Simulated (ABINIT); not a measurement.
# Excitons of CdSe (Cadmoselite) on ever denser meshes, part 3 of 3

Aim: the absorption spectrum of CdSe (Cadmoselite) with electron-hole interaction, and what each part of the kernel does.

ABINIT 10.8.3; PBE and many-body steps on it, plane waves. Known limits of the many-body steps: not at the basis limit; mesh may overstate the screening; no spin-orbit coupling; coarse k mesh; bindings not settled in the k mesh.

So far. Step 9 (Empty states on the mesh, 9×9×6 mesh, 56 bands): On this mesh the gap is 0.677 eV. Step 10 (k mesh (9×9×6)): The lowest state lies at 1.236 eV, 0.021 eV under the direct gap.

The database entry behind the starting cell differs from later determinations by our own check (inner coordinate of an old entry), so it need not match the best structure at ambient conditions.

## (11) Empty states on the mesh, 12×12×6 mesh, 56 bands

This step: DFT, PBE, plane waves, norm-conserving pseudopotentials.

Contents of run.abi:

```
acell 3*1.0 Angstrom
rprim 
  4.300000000016 -0.000000000004 0.000000000000
  -2.150000000005 3.723909236288 0.000000000000
  0.000000000000 0.000000000000 7.020000000000
ntypat 2
znucl 48 34
natom 4
typat 1 1 2 2
xred 
  0.333333333333 0.666666666667 0.000000000000
  0.666666666667 0.333333333333 0.500000000000
  0.333333333333 0.666666666667 0.385000000000
  0.666666666667 0.333333333333 0.885000000000
pp_dirpath "pseudos"
pseudos "Cd.upf, Se.upf"
ecut 48
ngkpt 12 12 6
nshiftk 1
shiftk 0 0 0
kptopt 1
chksymbreak 0
iscf -2
irdden 1
istwfk *1
nband 56
nbdbuf 4
tolwfr 1e-09
nstep 60
prtvol 0
indata_prefix "in"
outdata_prefix "out"
tmpdata_prefix "tmp"
```

On the command line:

```sh
> OMP_NUM_THREADS=1 mpirun -n 4 abinit run.abi > log
```

Numbers of over 12 decimals in the logs are rounded to 6 here.

Output:

```text
.Version 10.8.3 of ABINIT. v10.8.2 released Aug 2026.

 Symmetries : space group P6_3 m c (#186); Bravais hP (primitive hexag.)
[... echo of the input left out ...]
== DATASET  1 ==================================================================
-   mpi_nproc: 4, omp_nthreads: 1 (-1 if OMP is not activated)

--- !DatasetInfo
iteration_state: {dtset: 1, }
dimensions: {natom: 4, nkpt: 76, mband: 56, nsppol: 1, nspinor: 1, nspden: 1, mpw: 12082, }
cutoff_energies: {ecut:  48.0, pawecutdg:  -1.0, }
[...]
0.15399    0.17981    0.18044    0.18044    0.20533    0.25722    0.39574    0.39574
   0.40515    0.43673    0.43673    0.46365    0.52594    0.52638    0.52638    0.56114
 prteigrs : prtvol=0 or 1, do not print more k-points.

== END DATASET(S) ==============================================================
================================================================================

 -outvars: echo values of variables after computation  --------
            nband          56
             nkpt          76
          spgroup         186
 [... the other variables as echoed above ...]

 Calculation completed.
```

Elapsed: 4.4 min, on 4 MPI ranks of Arm Neoverse V2, shared host; peak memory 1.1 GiB; 18 min of CPU time.

Numbers from this step:

```
gap                                                           : 0.6773 eV
k of the valence top                                          : 0, 0, 0
k of the conduction bottom                                    : 0, 0, 0
least direct gap                                              : 0.6773 eV
k points computed                                             : 76
lowest point of the top converged band, above the valence top : 6.235 eV
```

On this mesh the gap is 0.677 eV.

## (12) k mesh (12×12×6)

This step: Bethe-Salpeter equation on PBE with a scissors shift, plane waves, norm-conserving pseudopotentials.

Edit run.abi of step 11 so:

```diff
@@ -22,10 +22,21 @@
 chksymbreak 0
-iscf -2
+istwfk *1
+occopt 1
+irdwfk 1
+optdriver 99
+bs_calctype 1
+mbpt_sciss 0.580 eV
+bs_loband 42
+nband 45
+bs_exchange_term 1
+bs_coulomb_term 21
+bs_coupling 0
+bs_algorithm 1
+bs_freq_mesh 0 4 0.05 eV
+zcut 0.1 eV
+ecuteps 3
+ecutwfn 24
+inclvkb 2
+mdf_epsinf 49.5
 irdden 1
-istwfk *1
-nband 56
-nbdbuf 4
-tolwfr 1e-09
-nstep 60
-prtvol 0
 indata_prefix "in"
```

Output:

```text
.Version 10.8.3 of ABINIT. v10.8.2 released Aug 2026.

 Symmetries : space group P6_3 m c (#186); Bravais hP (primitive hexag.)
[... echo of the input left out ...]
== DATASET  1 ==================================================================
-   mpi_nproc: 4, omp_nthreads: 1 (-1 if OMP is not activated)

--- !DatasetInfo
iteration_state: {dtset: 1, }
dimensions: {natom: 4, nkpt: 76, mband: 45, nsppol: 1, nspinor: 1, nspden: 1, mpw: 4292, }
cutoff_energies: {ecut:  24.0, pawecutdg:  -1.0, }
[...]
Writing KS-RPA macroscopic dielectric function without local fields to file: out_RPA_NLF_MDF
 Writing GW-RPA macroscopic dielectric function without local fields to file: out_GW_NLF_MDF
 Writing EXC Macroscopic dielectric function to file: out_EXC_MDF

== END DATASET(S) ==============================================================
================================================================================

 -outvars: echo values of variables after computation  --------
           etotal      0.0000000000E+00
            nband          45
             nkpt          76
          spgroup         186
 [... the other variables as echoed above ...]

 Calculation completed.
```

Run time: 6 min. Hardware: 4 MPI ranks; peak memory 5.4 GiB.

This step gave:

```
direct gap of the transition levels                            : 1.257 eV
transitions in the window                                      : 2592
first strong exciton (over a fiftieth of the strongest listed) : 1.240 eV
lowest state                                                   : 1.240 eV
binding of the lowest state below the direct gap               : 0.01733 eV
Coulomb term of one mesh cell                                  : 0.01797 eV
```

The binding is 0.96 times the screened Coulomb term of one mesh cell (0.02 eV), so it is not shown settled.

The lowest state lies at 1.240 eV, 0.017 eV under the direct gap.

The window of bands is narrower than in the first exciton run, so this row is not like for like with it.

## (13) Triplet (no exchange term)

Edit run.abi of step 12 so:

```diff
@@ -17,3 +17,3 @@
 ecut 48
-ngkpt 12 12 6
+ngkpt 3 3 2
 nshiftk 1
@@ -28,6 +28,6 @@
 mbpt_sciss 0.580 eV
-bs_loband 42
-nband 45
-bs_exchange_term 1
-bs_coulomb_term 21
+bs_loband 40
+nband 46
+bs_exchange_term 0
+bs_coulomb_term 11
 bs_coupling 0
@@ -39,4 +39,3 @@
 inclvkb 2
-mdf_epsinf 49.5
-irdden 1
+irdscr 1
 indata_prefix "in"
```

Output:

```text
.Version 10.8.3 of ABINIT. v10.8.2 released Aug 2026.

 Symmetries : space group P6_3 m c (#186); Bravais hP (primitive hexag.)
[... echo of the input left out ...]
== DATASET  1 ==================================================================
-   mpi_nproc: 4, omp_nthreads: 1 (-1 if OMP is not activated)

--- !DatasetInfo
iteration_state: {dtset: 1, }
dimensions: {natom: 4, nkpt: 6, mband: 46, nsppol: 1, nspinor: 1, nspden: 1, mpw: 4281, }
cutoff_energies: {ecut:  24.0, pawecutdg:  -1.0, }
[...]
Writing KS-RPA macroscopic dielectric function without local fields to file: out_RPA_NLF_MDF
 Writing GW-RPA macroscopic dielectric function without local fields to file: out_GW_NLF_MDF
 Writing EXC Macroscopic dielectric function to file: out_EXC_MDF

== END DATASET(S) ==============================================================
================================================================================

 -outvars: echo values of variables after computation  --------
           etotal      0.0000000000E+00
            nband          46
             nkpt           6
          spgroup         186
 [... the other variables as echoed above ...]

 Calculation completed.
```

Run time: 5.8 s. Hardware: 4 MPI ranks; peak memory 0.68 GiB; 23 s of CPU time.

The lowest triplet lies at 1.177 eV; without spin-orbit coupling triplets are dark, so no spectrum is read.

## (14) First band above the last

Edit run.abi of step 13 so:

```diff
@@ -28,5 +28,5 @@
 mbpt_sciss 0.580 eV
-bs_loband 40
+bs_loband 47
 nband 46
-bs_exchange_term 0
+bs_exchange_term 1
 bs_coulomb_term 11
@@ -35,3 +35,3 @@
 bs_freq_mesh 0 4 0.05 eV
-zcut 0.1 eV
+zcut 0.15 eV
 ecuteps 3
```

Output:

```text
.Version 10.8.3 of ABINIT. v10.8.2 released Aug 2026.

 Symmetries : space group P6_3 m c (#186); Bravais hP (primitive hexag.)
================================================================================
 Values of the parameters that define the memory need of the present run
     intxc =       0    ionmov =       0      iscf =       7    lmnmax =       6
     lnmax =       6     mgfft =      60  mpssoang =       3    mqgrid =    3001
     natom =       4  nloc_mem =       1    nspden =       1   nspinor =       1
    nsppol =       1      nsym =      12    n1xccc =    2501    ntypat =       2
    occopt =       1   xclevel =       2
-    mband =          46        mffmem =           1         mkmem =           2
       mpw =        4281          nfft =       77760          nkpt =           6
================================================================================
  Rough estimation (10% accuracy) of disk space for files :
================================================================================

--------------------------------------------------------------------------------
------------- Echo of variables that govern the present computation ------------
--------------------------------------------------------------------------------
 -outvars: echo values of preprocessed input variables --------
            acell      1.8897261259E+00  1.8897261259E+00  1.8897261259E+00 Bohr

     bs_algorithm           1
     bs_freq_mesh      0.00000000E+00  1.46997289E-01  1.83746611E-03 Hartree
        bs_loband          47
      chksymbreak           0
             ecut      2.40000000E+01 Hartree
          ecuteps      3.00000000E+00 Hartree
          ecutwfn      2.40000000E+01 Hartree
-          fftalg         312
           irdscr           1
[...]
Together with 12 symmetry operations and time-reversal symmetry
 yields    18 points in the full Brillouin Zone.

 vcoul_init : cutoff-mode = AUXILIARY_FUNCTION
 q-points for optical limit:   1
     1)      0.000010    0.000020    0.000030
 setmesh: FFT mesh size selected  =    24x   24x   40
          total number of points  =        23040

 ==== Fundamental parameters for the solution of the Bethe-Salpeter equation: ====
 Algorithm: Direct diagonalization.
 Dimension of the v, W matrices,  npweps  = 197
 Cutoff for the wavefunctions,    npwwfn  = 4247
 Number of k-points in the IBZ,   nkibz   = 6
 Highest empty band included,     nband   = 46
 === Spin UP ===
 Number of resonant transitions          0
 Lowest occupied state                   47
 Highest occupied state                  44
 Lowest unoccupied state                 45
 Highest unoccupied state                46
 Minimum frequency [eV]           Emin    =   0.00
 Maximum frequency [eV]           Emax    =   4.00
 Frequency step [eV]              dE      =   0.05
 Lorentzian broadening [eV]       eta     =   0.15
 RPA L0 with KS energies and KS wavefunctions
 Scissors operator energy [eV] =          0.58
 Local fields effects (v term) included
 Excitonic effects (W term) included
 Full W_GG' included
 W is read from an external SCR file
 Resonant-only calculation (Hermitian case)

 Calculating epsilon_Macro(q-->0,w), along the following directions:
 q = (  1.120000  0.000000  0.000000) [r.l.u.]
 q = (  0.000000  1.120000  0.000000) [r.l.u.]
 q = (  0.000000  0.000000  2.111330) [r.l.u.]
 q = (  1.293265 -0.646632  0.000000) [r.l.u.]
 q = ( -0.000000  1.120000  0.000000) [r.l.u.]
 q = (  0.000000  0.000000  2.111330) [r.l.u.]
 Number of electrons calculated from density =   87.4942; Expected =   88.0000
 average of density, n =  0.115339
 r_s =    1.2744
 omega_plasma =   32.7600 [eV]

. Writing resonant excitonic Hamiltonian on file out_BSR; file size=   0.00 [Gb].

--- !ERROR
message: |
    Wrong number of transitions: my_hsize= 0

--- !ERROR
message: |
    Wrong number of transitions: my_hsize= 0

--- from the log ---
Wrong number of transitions: my_hsize= 0
```

Run time: 2.5 s. Hardware: 4 MPI ranks; peak memory 0.17 GiB.

The run stopped with an error after 2.5 s.

The program's words: Wrong number of transitions: my_hsize= 0

The fault put into this input: a window without a filled band.

## (15) The runs together

Times are wall times on 4 MPI ranks of Arm Neoverse V2, shared host, good to a factor of about two.

```csv
run,mesh,transitions,broadening (eV),direct gap (eV),lowest state (eV),binding (eV),mesh cell's term (eV),tallest peak (eV),height,time
excitons,3×3×2,180,0.1,1.257,1.203,0.054,0.065,1.20,164,5.9 s
model screening,3×3×2,54,0.1,1.257,1.215,0.042,0.065,1.20,149,4.8 s
k mesh (6×6×4),6×6×4,432,0.1,1.257,1.227,0.030,0.033,1.25,19.0,19 s
k mesh (9×9×6),9×9×6,1458,0.1,1.257,1.236,0.021,0.022,1.25,5.88,2 min
k mesh (12×12×6),12×12×6,2592,0.1,1.257,1.240,0.017,0.018,3.65,4.22,6 min
triplet (no exchange term),3×3×2,180,0.1,1.257,1.177,0.080,0.065,-,-,5.8 s
```

## (16) Outcome

```
excitons                   : lowest state 1.203 eV (not settled in the k mesh)
model screening            : lowest state 1.215 eV (not settled in the k mesh)
k mesh (6×6×4)             : lowest state 1.227 eV (not settled in the k mesh)
k mesh (9×9×6)             : lowest state 1.236 eV (not settled in the k mesh)
k mesh (12×12×6)           : lowest state 1.240 eV (not settled in the k mesh)
triplet (no exchange term) : lowest state 1.177 eV (not settled in the k mesh)
```

In words: On the 3×3×2 mesh the lowest exciton lies at 1.203 eV, 0.054 eV below the direct gap; one cell of the mesh carries a screened Coulomb term of 0.07 eV by a cubic estimate, rough for this lattice, so this binding is not shown settled. Between the two densest meshes the binding falls by 0.89 of the fall in the mesh cell's term (the screened Coulomb energy of a charge repeated on the supercell that the mesh stands for). The binding is still 1.0 times that term, so the mesh does not resolve the exciton and no limit can be drawn. Model screening, against «excitons (3×3×2)»: the lowest state moves by +0.012 eV (keys changed: bs_loband, nband, bs_coulomb_term, irdscr, mdf_epsinf and irdden). k mesh (6×6×4), against «model screening (3×3×2)»: the lowest state moves by +0.013 eV (keys changed: ngkpt). k mesh (9×9×6), against «k mesh (6×6×4)»: the lowest state moves by +0.009 eV (keys changed: ngkpt). k mesh (12×12×6), against «k mesh (9×9×6)»: the lowest state stays within 0.01 eV (keys changed: ngkpt). Triplet (no exchange term), against «excitons (3×3×2)»: the lowest state moves by −0.025 eV (keys changed: bs_exchange_term). Triplets are dark. Lines within a few meV of each other can be one level split by numerical noise, or distinct levels. Screening is static and electronic alone, and only transitions inside the band window count. The 3×3×2 mesh is coarse for this cell, which bears on the long-range parts of exchange and screening. The many-body steps are scalar-relativistic: spin-orbit coupling is not in them.

[Paths, hosts, dates, memory and timing lines, banners, echoed tables and standing remarks are left out of the program output.]

[Logs are printed without paths, hosts, clocks, repeated set-up lines and the standing remarks that a program may print on its own settings, such as how far it seeks lower states.]

[Runs of the session that timed out or met a known fault of the program may be left out.]

[Hosts, paths, dates, database ids (printed as entryN), source tags and the programs' standing remarks are cut or masked in the printed files.]

[G0W0 gaps are taken among the corrected bands and points alone; a level outside them can change the order at an edge.]

[Where the unnamed code stands beside ABINIT at settings called matched, ABINIT's density can come from a denser mesh and the files from another edition; pairs whose starting gaps differed by over 0.03 eV were left out, so agreement reads better than it is.]
